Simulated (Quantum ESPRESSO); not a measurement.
# Core-hole calculation of the O K edge in LiTi2O4 (Fd-3m)

Aim: the near-edge shape at the O K edge of LiTi2O4 (Fd-3m), and what the core hole does to it.

Main program and level: Quantum ESPRESSO 7.5; X-ray absorption near-edge structure, plane-wave PAW PBEsol, one-electron final states by a Lanczos continued fraction.

Report form: the programs' logs are mostly left out.

## Step 1: Set-up

It takes space group Fd-3m (No. 227, cubic). The conventional cell has a = 8.391 Å, b = 8.391 Å, c = 8.391 Å, α = 90.00°, β = 90.00°, γ = 90.00°. Ti has 6 O at 1.98 Å nearest. O has 3 Ti at 1.98 Å and 1 Li at 2.03 Å nearest. Nearest to Li lie 4 O at 2.03 Å. Farther neighbours and most contacts between anions are not listed.

## Step 2: Ground state of the crystal

The ground state comes first: it tells whether the system has a gap, which decides how the excited electron is treated.

Input file scf.in:

```
&control
   calculation='scf', prefix='x', pseudo_dir='../pp', outdir='tmp', tprnfor=.true.
/
&system
   ibrav=0, nat=14, ntyp=4, nbnd=63
   ecutwfc=52, ecutrho=560
   occupations='smearing', smearing='mv', degauss=0.015
/
&electrons
   conv_thr=1.4e-07, electron_maxstep=120
   mixing_beta=0.5
/
ATOMIC_SPECIES
Ti 1.0 Ti.pbesol-spn-kjpaw.UPF
O3 1.0 O.pbesol-n-kjpaw.UPF
O 1.0 O.pbesol-n-kjpaw.UPF
Li 1.0 Li.pbesol-sl-kjpaw.UPF
CELL_PARAMETERS angstrom
  0.00000000 4.19550000 4.19550000
  4.19550000 0.00000000 4.19550000
  4.19550000 4.19550000 0.00000000
ATOMIC_POSITIONS crystal
Ti   0.12500000 0.62500000 0.12500000
Ti   0.12500000 0.12500000 0.62500000
Ti   0.62500000 0.12500000 0.12500000
Ti   0.12500000 0.12500000 0.12500000
O3   0.36000000 0.36000000 0.92000000
O    0.89000000 0.33000000 0.89000000
O    0.36000000 0.36000000 0.36000000
O    0.33000000 0.89000000 0.89000000
O    0.36000000 0.92000000 0.36000000
O    0.89000000 0.89000000 0.33000000
O    0.92000000 0.36000000 0.36000000
O    0.89000000 0.89000000 0.89000000
Li   0.75000000 0.75000000 0.75000000
Li   0.50000000 0.50000000 0.50000000
K_POINTS automatic
6 6 6 0 0 0
```

Input file Ti.pbesol-spn-kjpaw.ld1.in:

```
&input
   title='Ti', zed=22., rel=1, iswitch=3, dft='PBESOL',
   config='[Ar] 4s2 4p0 3d2'
/
&inputp
   file_pseudopw='Ti.pbesol-spn-kjpaw.UPF', author='',
   lpaw=.true.,
   pseudotype=3,
   lloc=-1,
   rcloc=1.6,
   which_augfun='PSQ',
   rmatch_augfun_nc=.true.,
   nlcc=.true.,
   new_core_ps=.true.,
   rcore=0.8,
   tm=.true.,
   lgipaw_reconstruction=.true., use_paw_as_gipaw=.true.
/
6
3S  1  0  2.00  0.00  0.85  1.30  0.0
4S  2  0  2.00  0.00  0.85  1.30  0.0
3P  2  1  6.00  0.00  0.80  1.60  0.0
4P  3  1  0.00  4.00  0.80  1.60  0.0
3D  3  2  2.00  0.00  0.80  1.50  0.0
3D  3  2  0.00  0.05  0.80  1.50  0.0
```

Input file O.pbesol-n-kjpaw.ld1.in:

```
&input
   title='O', zed=8., rel=1, iswitch=3, dft='PBESOL',
   config='[He] 2s2 2p4'
/
&inputp
   file_pseudopw='O.pbesol-n-kjpaw.UPF', author='',
   lpaw=.true.,
   pseudotype=3,
   lloc=-1,
   rcloc=1.1,
   which_augfun='PSQ',
   rmatch_augfun_nc=.true.,
   nlcc=.true.,
   new_core_ps=.true.,
   rcore=0.7,
   tm=.true.,
   lgipaw_reconstruction=.true., use_paw_as_gipaw=.true.
/
4
2S  1  0  2.00  0.00  1.00  1.30  0.0
2S  1  0  0.00  1.00  1.00  1.30  0.0
2P  2  1  4.00  0.00  0.90  1.35  0.0
2P  2  1  0.00  0.05  0.90  1.35  0.0
```

Input file Li.pbesol-sl-kjpaw.ld1.in:

```
&input
   title='Li', zed=3., rel=1, iswitch=3, dft='PBESOL',
   config='[He] 2s1 2p0'
/
&inputp
   file_pseudopw='Li.pbesol-sl-kjpaw.UPF', author='',
   lpaw=.true.,
   pseudotype=3,
   lloc=-1,
   rcloc=1.0,
   which_augfun='PSQ',
   rmatch_augfun_nc=.true.,
   tm=.true.,
   lgipaw_reconstruction=.true., use_paw_as_gipaw=.true.
/
4
1S  1  0  2.00  0.00  0.80  1.55  0.0
2S  2  0  1.00  0.00  0.80  1.55  0.0
2P  2  1  0.00  0.00  0.85  2.00  0.0
2P  2  1  0.00  1.00  0.85  2.00  0.0
```

Launch:

```
$ OMP_NUM_THREADS=1 mpirun --oversubscribe --bind-to none -np 4 pw.x -nk 4 -in scf.in > scf.out
```

Wall time 1.9 min (4 MPI ranks of Intel Xeon 6975P-C (Granite Rapids), shared host); peak memory 0.41 GiB.

Absorbing atoms carry a label of their own (element plus a letter or digit), as the spectrum program needs them as separate species.

The mesh shows no gap, so the system is treated as a metal and the core electron is put at the Fermi level (neutral cell).

## Step 3: Spectrum without a core hole, O atom 5

This cheap baseline ignores the attraction of the hole: it shows the absorber's empty states as they are in the ground state.

The absorber has 3 Ti at 1.98 Å and 1 Li at 2.03 Å (distorted tetrahedral, site symmetry 3m).

Input file xspectra.in:

```
&input_xspectra
   calculation='xanes_dipole', edge='K'
   prefix='x', outdir='tmp', xiabs=2, xe0=10.4163
   xonly_plot=.false., x_save_file='xanes.sav'
   xniter=3000, xcheck_conv=20, xerror=0.005
   xcoordcrys=.false., xepsilon(1)=1, xepsilon(2)=0, xepsilon(3)=0
/
&plot
   xnepoint=413, xemin=-10, xemax=45, terminator=.true., cut_occ_states=.true.
   xgamma=0.4
/
&pseudos
   filecore='../O.wfc'
/
&cut_occ
   cut_desmooth=0.1, cut_stepl=0.05, cut_stepu=0.05, cut_ierror=1e-5
/
6 6 6 0 0 0
```

Launch:

```
$ OMP_NUM_THREADS=1 mpirun --oversubscribe --bind-to none -np 4 xspectra.x -nk 4 -in xspectra.in > xspectra.out
```

Run time: 2.2 min. Hardware: 4 MPI ranks; peak memory 0.31 GiB.

The O K spectrum, O atom 5, no core hole (energy from the energy zero of the input (xe0, at the border of filled and empty states); intensity scaled to a mean of 1 over the first 20 eV; the points at xe0, where the cut of filled states can leave a spike, are interpolated):

```tsv
E (eV)	intensity
-2.00	0.07
-1.25	0.12
-0.50	0.25
0.25	0.82
1.00	1.64
1.75	0.85
2.50	0.55
3.25	1.40
4.00	2.13
4.75	0.69
5.50	0.65
6.25	1.13
7.00	1.25
7.75	0.46
8.50	0.53
9.25	0.86
10.00	0.91
10.75	1.49
11.50	1.18
12.25	1.23
13.00	1.12
13.75	0.87
14.50	0.87
15.25	1.09
16.00	1.03
16.75	0.96
17.50	0.72
18.25	0.77
19.00	0.98
19.75	0.71
20.50	0.46
21.25	0.36
22.00	0.32
22.75	0.40
23.50	0.52
24.25	0.57
25.00	0.54
25.75	0.57
26.50	0.64
27.25	0.71
28.00	0.47
28.75	0.51
29.50	0.55
30.25	0.61
31.00	0.64
31.75	0.65
```

Main maxima below 24 eV (height): 0.9 eV (1.66), 3.8 eV (2.36), 6.7 eV (1.56), 10.7 eV (1.49), 12.6 eV (1.25) and 15.4 eV (1.10). A K edge sees empty p states; the first features are O p mixed into the empty d states of the Ti neighbours, and the broad ones above probably into the cations' higher empty bands.

## Step 4: Another broadening

The final state's lifetime shortens with energy, so measured features broaden above the edge; the saved Lanczos coefficients are redrawn with a width that grows.

Input file xspectra_plot.in:

```
&input_xspectra
   calculation='xanes_dipole', edge='K'
   prefix='x', outdir='tmp', xiabs=2, xe0=10.4163
   xonly_plot=.true., x_save_file='xanes.sav'
   xniter=3000, xcheck_conv=20, xerror=0.005
   xcoordcrys=.false., xepsilon(1)=1, xepsilon(2)=0, xepsilon(3)=0
/
&plot
   xnepoint=413, xemin=-10, xemax=45, terminator=.true., cut_occ_states=.true.
   gamma_mode='variable', gamma_energy(1)=4, gamma_energy(2)=25, gamma_value(1)=0.3, gamma_value(2)=2.5
/
&pseudos
   filecore='../O.wfc'
/
&cut_occ
   cut_desmooth=0.1, cut_stepl=0.05, cut_stepu=0.05, cut_ierror=1e-5
/
6 6 6 0 0 0
```

Launch:

```
$ OMP_NUM_THREADS=1 xspectra.x -in xspectra_plot.in > xspectra_plot.out
```

Wall time 2.9 s (1 MPI rank); peak memory 0.05 GiB.

With a Lorentzian half width 0.3 eV up to 4 eV, rising linearly to 2.5 eV at 25 eV, the maxima are 0.9 eV (1.92), 3.9 eV (2.90), 6.7 eV (1.32) and 11.0 eV (1.17).

## Step 5: Cell without a hole, the energy reference

The photon energy needs a difference of total energies, so the cell and mesh of the coming hole run are first run without a hole.

scf.in: that of step 2 with these lines changed.

```diff
@@ -4,3 +4,3 @@
 &system
-   ibrav=0, nat=14, ntyp=4, nbnd=63
+   ibrav=0, nat=14, ntyp=3, nbnd=63
    ecutwfc=52, ecutrho=560
@@ -14,3 +14,2 @@
 Ti 1.0 Ti.pbesol-spn-kjpaw.UPF
-O3 1.0 O.pbesol-n-kjpaw.UPF
 O 1.0 O.pbesol-n-kjpaw.UPF
@@ -26,3 +25,3 @@
 Ti   0.12500000 0.12500000 0.12500000
-O3   0.36000000 0.36000000 0.92000000
+O    0.36000000 0.36000000 0.92000000
 O    0.89000000 0.33000000 0.89000000
@@ -37,2 +36,2 @@
 K_POINTS automatic
-6 6 6 0 0 0
+5 5 5 0 0 0
```

Launch:

```
$ OMP_NUM_THREADS=1 mpirun --oversubscribe --bind-to none -np 4 pw.x -nk 4 -in scf.in > scf.out
```

Wall time 91 s (4 MPI ranks); peak memory 0.38 GiB; 6 min of CPU time.

Reference energy: -109590.751 eV with the cores included.

## Step 6: The atom with a core hole

The frozen core must hold the hole, so the absorber gets a data set of its own.

Input file O.pbesol-n-kjpaw-1sch.ld1.in:

```
&input
   title='O', zed=8., rel=1, iswitch=3, dft='PBESOL',
   config='1s1 2s2 2p5'
/
&inputp
   file_pseudopw='O.pbesol-n-kjpaw-1sch.UPF', author='',
   lpaw=.true.,
   pseudotype=3,
   lloc=-1,
   rcloc=1.1,
   which_augfun='PSQ',
   rmatch_augfun_nc=.true.,
   nlcc=.true.,
   new_core_ps=.true.,
   rcore=0.7,
   tm=.true.,
   zval=7,
   lgipaw_reconstruction=.true., use_paw_as_gipaw=.true.
/
4
2S  1  0  2.00  0.00  1.00  1.30  0.0
2S  1  0  0.00  1.00  1.00  1.30  0.0
2P  2  1  5.00  0.00  0.90  1.35  0.0
2P  2  1  0.00  0.05  0.90  1.35  0.0
```

Launch:

```
$ ld1.x < O.pbesol-n-kjpaw-1sch.ld1.in > O.pbesol-n-kjpaw-1sch.ld1.out
```

It took 0.82 s on 1 MPI rank; peak memory 0.12 GiB.

Removing the core electron and adding it to the valence shell costs the free atom 532.9 eV.

## Step 7: Cell with XCH, O atom 5

The holes are 5.9 Å apart. The excited electron is kept in the cell, where it fills the lowest empty states and screens the hole.

scf.in: that of step 5 with these lines changed.

```diff
@@ -4,3 +4,3 @@
 &system
-   ibrav=0, nat=14, ntyp=3, nbnd=63
+   ibrav=0, nat=14, ntyp=4, nbnd=64
    ecutwfc=52, ecutrho=560
@@ -14,2 +14,3 @@
 Ti 1.0 Ti.pbesol-spn-kjpaw.UPF
+O0 1.0 O.pbesol-n-kjpaw-1sch.UPF
 O 1.0 O.pbesol-n-kjpaw.UPF
@@ -25,3 +26,3 @@
 Ti   0.12500000 0.12500000 0.12500000
-O    0.36000000 0.36000000 0.92000000
+O0   0.36000000 0.36000000 0.92000000
 O    0.89000000 0.33000000 0.89000000
```

Launch:

```
$ OMP_NUM_THREADS=1 mpirun --oversubscribe --bind-to none -np 4 pw.x -nk 4 -in scf.in > scf.out
```

Wall time 82 s (4 MPI ranks); peak memory 0.39 GiB.

Energy with the hole: -109053.737 eV, cores included.

## Step 8: Spectrum with XCH, O atom 5

The Lanczos recursion gives the spectrum without computing empty bands; each polarisation needs a run of its own on the full k mesh. xe0 is set between filled and empty states, and states below it are cut, here at the Fermi level, which holds the excited electron. The file of filecore holds the core orbital, taken from the hole-free data set.

xspectra.in: that of step 3 with these lines changed.

```diff
@@ -2,3 +2,3 @@
    calculation='xanes_dipole', edge='K'
-   prefix='x', outdir='tmp', xiabs=2, xe0=10.4163
+   prefix='x', outdir='tmp', xiabs=2, xe0=10.8377
    xonly_plot=.false., x_save_file='xanes.sav'
```

Launch:

```
$ OMP_NUM_THREADS=1 mpirun --oversubscribe --bind-to none -np 4 xspectra.x -nk 4 -in xspectra.in > xspectra.out
```

The job ended after 1.9 min (4 MPI ranks; peak memory 0.31 GiB; 7.7 min of CPU time).

The O K spectrum, O atom 5, excited-electron core hole (neutral cell) (energy from the energy zero of the input (xe0, at the border of filled and empty states); intensity scaled to a mean of 1 over the first 20 eV; the points at xe0, where the cut of filled states can leave a spike, are interpolated):

```tsv
E (eV)	intensity
-2.0	0.08
-1.5	0.11
-1.0	0.17
-0.5	0.33
0.0	0.90
0.5	1.38
1.0	1.21
1.5	0.75
2.0	0.54
2.5	0.88
3.0	1.84
3.5	1.96
4.0	0.93
4.5	0.69
5.0	0.81
5.5	1.17
6.0	1.53
6.5	0.96
7.0	0.51
7.5	0.49
8.0	0.70
8.5	1.03
9.0	1.01
9.5	1.22
10.0	1.72
10.5	1.52
11.0	1.38
11.5	1.17
12.0	1.12
12.5	0.99
13.0	0.85
13.5	0.76
14.0	0.88
14.5	1.08
15.0	1.10
15.5	0.98
16.0	0.93
16.5	0.80
17.0	0.65
17.5	0.69
18.0	0.82
18.5	0.88
19.0	0.74
19.5	0.56
20.0	0.42
20.5	0.35
21.0	0.33
21.5	0.33
22.0	0.39
22.5	0.52
23.0	0.64
23.5	0.68
24.0	0.71
24.5	0.71
25.0	0.72
25.5	0.73
26.0	0.75
26.5	0.80
27.0	0.73
27.5	0.63
28.0	0.67
28.5	0.68
29.0	0.70
29.5	0.74
30.0	0.74
30.5	0.76
31.0	0.79
31.5	0.82
32.0	0.84
```

Main maxima below 24 eV (height): 0.5 eV (1.39), 3.3 eV (2.17), 6.0 eV (1.54), 8.7 eV (1.07), 10.0 eV (1.73) and 14.8 eV (1.12). 

The total-energy difference is 537.01 eV. One term is added: -8.91 eV, since the hole is spin-paired here and a spin-polarised one costs that much less in the free atom (computed apart). The photon energy is then 528.10 eV. The functional leaves an error in such absolute values: in the free atom PBEsol prices this hole 2.1 eV below PBE (computed apart), and PBE is itself good to a few eV.

## Step 9: Another broadening

xspectra_plot.in: that of step 4 with these lines changed.

```diff
@@ -2,3 +2,3 @@
    calculation='xanes_dipole', edge='K'
-   prefix='x', outdir='tmp', xiabs=2, xe0=10.4163
+   prefix='x', outdir='tmp', xiabs=2, xe0=10.8377
    xonly_plot=.true., x_save_file='xanes.sav'
```

Launch:

```
$ OMP_NUM_THREADS=1 xspectra.x -in xspectra_plot.in > xspectra_plot.out
```

Run time: 2.9 s. Hardware: 1 MPI rank; peak memory 0.05 GiB.

With a Lorentzian half width 0.3 eV up to 4 eV, rising linearly to 2.5 eV at 25 eV, the maxima are 0.4 eV (1.58), 3.3 eV (2.60), 6.0 eV (1.40) and 10.2 eV (1.36).

## Step 10: Spectrum with XCH, other settings, O atom 5

Another set-up is tried: xgamma from sound to 0.05.

xspectra.in: that of step 8 with these lines changed.

```diff
@@ -8,4 +8,4 @@
 &plot
-   xnepoint=413, xemin=-10, xemax=45, terminator=.true., cut_occ_states=.true.
-   xgamma=0.4
+   xnepoint=441, xemin=-10, xemax=45, terminator=.true., cut_occ_states=.true.
+   xgamma=0.05
 /
@@ -17,2 +17,2 @@
 /
-6 6 6 0 0 0
+3 3 3 0 0 0
```

Launch:

```
$ OMP_NUM_THREADS=1 mpirun --oversubscribe --bind-to none -np 4 xspectra.x -nk 4 -in xspectra.in > xspectra.out
```

It took 42 s on 4 MPI ranks; peak memory 0.31 GiB; 2.8 min of CPU time.

The run finished. A setting was moved off its sound value on purpose, so it serves as a test and not as the result.

The fault put into the input: the broadening is far too small for the k mesh.

The scaled spectrum changes by 55 % r.m.s. Another feature, at 10.1 eV (4.56), becomes the highest below 16 eV; the one at 3.3 eV (2.17) is now at 3.4 eV (4.36).

```tsv
E (eV)	first run	this run
-2.0	0.08	0.01
-0.5	0.33	0.05
1.0	1.21	1.45
2.5	0.88	0.46
4.0	0.93	0.37
5.5	1.17	0.47
7.0	0.51	0.07
8.5	1.03	2.09
10.0	1.72	2.85
11.5	1.17	1.61
13.0	0.85	0.97
14.5	1.08	0.71
16.0	0.93	0.94
17.5	0.69	0.99
19.0	0.74	0.79
20.5	0.35	0.10
22.0	0.39	0.09
23.5	0.68	1.05
25.0	0.72	0.95
26.5	0.80	0.42
28.0	0.67	0.50
29.5	0.74	0.53
31.0	0.79	0.68
```

## Step 11: Reference energy of the cell

The mesh changes for the next run, so it gets a reference energy of its own.

scf.in: that of step 7 with these lines changed.

```diff
@@ -4,3 +4,3 @@
 &system
-   ibrav=0, nat=14, ntyp=4, nbnd=64
+   ibrav=0, nat=14, ntyp=3, nbnd=63
    ecutwfc=52, ecutrho=560
@@ -14,3 +14,2 @@
 Ti 1.0 Ti.pbesol-spn-kjpaw.UPF
-O0 1.0 O.pbesol-n-kjpaw-1sch.UPF
 O 1.0 O.pbesol-n-kjpaw.UPF
@@ -26,3 +25,3 @@
 Ti   0.12500000 0.12500000 0.12500000
-O0   0.36000000 0.36000000 0.92000000
+O    0.36000000 0.36000000 0.92000000
 O    0.89000000 0.33000000 0.89000000
@@ -37,2 +36,2 @@
 K_POINTS automatic
-5 5 5 0 0 0
+1 1 1 0 0 0
```

Launch:

```
$ OMP_NUM_THREADS=1 mpirun --oversubscribe --bind-to none -np 4 pw.x -in scf.in > scf.out
```

It took 25 s on 4 MPI ranks; peak memory 0.28 GiB.

The run finished; it serves as a test, and its numbers are not taken as the result.

## Step 12: Cell with XCH, O atom 5

This attempt departs from the first core-hole run: k mesh of the field to 1×1×1.

scf.in: that of step 11 with these lines changed.

```diff
@@ -4,3 +4,3 @@
 &system
-   ibrav=0, nat=14, ntyp=3, nbnd=63
+   ibrav=0, nat=14, ntyp=4, nbnd=64
    ecutwfc=52, ecutrho=560
@@ -14,2 +14,3 @@
 Ti 1.0 Ti.pbesol-spn-kjpaw.UPF
+O0 1.0 O.pbesol-n-kjpaw-1sch.UPF
 O 1.0 O.pbesol-n-kjpaw.UPF
@@ -25,3 +26,3 @@
 Ti   0.12500000 0.12500000 0.12500000
-O    0.36000000 0.36000000 0.92000000
+O0   0.36000000 0.36000000 0.92000000
 O    0.89000000 0.33000000 0.89000000
```

Wall time 20 s (4 MPI ranks); peak memory 0.28 GiB; 78 s of CPU time.

The run finished. A setting was moved off its sound value on purpose, so it serves as a test and not as the result.

The fault put into the input: the field is made at the zone centre alone.

## Step 13: Spectrum with XCH, O atom 5

Another set-up is tried: k mesh of the field to 1×1×1.

Input file xspectra.in:

```
&input_xspectra
   calculation='xanes_dipole', edge='K'
   prefix='x', outdir='tmp', xiabs=2, xe0=9.8647
   xonly_plot=.false., x_save_file='xanes.sav'
   xniter=3000, xcheck_conv=20, xerror=0.005
   xcoordcrys=.false., xepsilon(1)=1, xepsilon(2)=0, xepsilon(3)=0
/
&plot
   xnepoint=413, xemin=-10, xemax=45, terminator=.true., cut_occ_states=.true.
   xgamma=0.4
/
&pseudos
   filecore='../O.wfc'
/
&cut_occ
   cut_desmooth=0.1, cut_stepl=0.05, cut_stepu=0.05, cut_ierror=1e-5
/
4 4 4 0 0 0
```

Launch:

```
$ OMP_NUM_THREADS=1 mpirun --oversubscribe --bind-to none -np 4 xspectra.x -nk 4 -in xspectra.in > xspectra.out
```

Run time: 37 s. Hardware: 4 MPI ranks; peak memory 0.31 GiB; 2.4 min of CPU time.

The run finished. A setting was moved off its sound value on purpose, so it serves as a test and not as the result.

The fault put into the input: the field is made at the zone centre alone.

This run also has another mesh (4×4×4 against 6×6×6), so part of the 47 % r.m.s. difference comes from the mesh. The highest intensity below 16 eV goes from 3.3 eV (2.17) to 4.2 eV (2.15).

```tsv
E (eV)	first run	this run
-2.0	0.08	0.06
-0.5	0.33	0.16
1.0	1.21	1.25
2.5	0.88	0.65
4.0	0.93	2.10
5.5	1.17	0.62
7.0	0.51	1.49
8.5	1.03	0.50
10.0	1.72	1.06
11.5	1.17	1.58
13.0	0.85	1.12
14.5	1.08	0.77
16.0	0.93	1.07
17.5	0.69	0.77
19.0	0.74	0.76
20.5	0.35	0.58
22.0	0.39	0.35
23.5	0.68	0.48
25.0	0.72	0.64
26.5	0.80	0.75
28.0	0.67	0.73
29.5	0.74	0.69
31.0	0.79	0.74
```

## Step 14: What the core hole does

Both curves are counted from their own zero, so only the shift of weight within the empty states shows.

```tsv
E (eV)	no hole	XCH
-2.0	0.07	0.08
-1.0	0.14	0.17
0.0	0.61	0.90
1.0	1.64	1.21
2.0	0.60	0.54
3.0	0.97	1.84
4.0	2.13	0.93
5.0	0.60	0.81
6.0	0.92	1.53
7.0	1.25	0.51
8.0	0.44	0.70
9.0	0.77	1.01
10.0	0.91	1.72
11.0	1.38	1.38
12.0	1.22	1.12
13.0	1.12	0.85
14.0	0.84	0.88
15.0	1.05	1.10
16.0	1.03	0.93
17.0	0.89	0.65
18.0	0.72	0.82
19.0	0.98	0.74
20.0	0.61	0.42
21.0	0.37	0.33
22.0	0.32	0.39
23.0	0.45	0.64
24.0	0.55	0.71
25.0	0.54	0.72
26.0	0.59	0.75
27.0	0.72	0.73
28.0	0.47	0.67
29.0	0.54	0.70
30.0	0.58	0.74
31.0	0.64	0.79
32.0	0.68	0.84
```

With each curve scaled to its own mean, the area from −2 to 6 eV with the hole is 7.2 against 7.0, and the centre of weight from −1 to 20 eV moves by -0.3 eV (first and strongest maxima below 20 eV: 0.9 eV (1.66), 3.8 eV (2.36) and 6.7 eV (1.56) without the hole, 0.5 eV (1.39), 3.3 eV (2.17), 6.0 eV (1.54) and 10.0 eV (1.73) with it); the shape changes all the same, by 37 % r.m.s.

## Step 15: What came out

```
absorber and edge                               : O K, atom 5 of the ground-state input (counted from 1)
surroundings                                    : 3 Ti at 1.98 Å and 1 Li at 2.03 Å (distorted tetrahedral, site symmetry 3m)
highest intensity below 16 eV                   : 3.3 eV above the zero, height 2.17
photon energy of the zero, with the added terms : 528.1 eV (raw 537.0 eV; PBEsol puts this hole about 2 eV below PBE, itself good to a few eV)
```

In words: The O K edge of atom 5, with 3 Ti at 1.98 Å and 1 Li at 2.03 Å (distorted tetrahedral, site symmetry 3m), has its highest intensity of the first 16 eV at 3.3 eV above the zero, near 531 eV in photon energy (PBEsol puts this hole about 2 eV below PBE, itself good to a few eV), 2.2 times the mean level of the first 20 eV (Lorentzian half width 0.4 eV). With each curve scaled to its own mean, the area from −2 to 6 eV with the hole is 7.2 against 7.0, and the centre of weight from −1 to 20 eV moves by -0.3 eV (first and strongest maxima below 20 eV: 0.9 eV (1.66), 3.8 eV (2.36) and 6.7 eV (1.56) without the hole, 0.5 eV (1.39), 3.3 eV (2.17), 6.0 eV (1.54) and 10.0 eV (1.73) with it); the shape changes all the same, by 37 % r.m.s. The unit cell's mesh shows no gap over 0.35 eV. That is right for a metallic compound; for a small-gap or correlated insulator it would be the fault of the functional or of the assumed magnetic order, and the hole would be screened too well. The holes are only 5.9 Å apart, so the shape is probably not converged with cell size; no larger cell was run here. The structure is a published determination, not relaxed.

[Logs are printed without paths, hosts, clocks, repeated set-up lines and the standing remarks that a program may print on its own settings, such as how far it seeks lower states.]

[Hosts, paths, dates, database ids (printed as entryN), source tags and the programs' standing remarks are cut or masked in the printed files.]

[Lists of maxima count a maximum above −3 eV only where it reaches 4 % of the highest in the window and stands out from its surroundings by 2 % of it (1.5 % where it reaches 55 %); shoulders and weaker maxima are passed over, and of the rest the first, up to two pre-edge ones and the few strongest are named.]
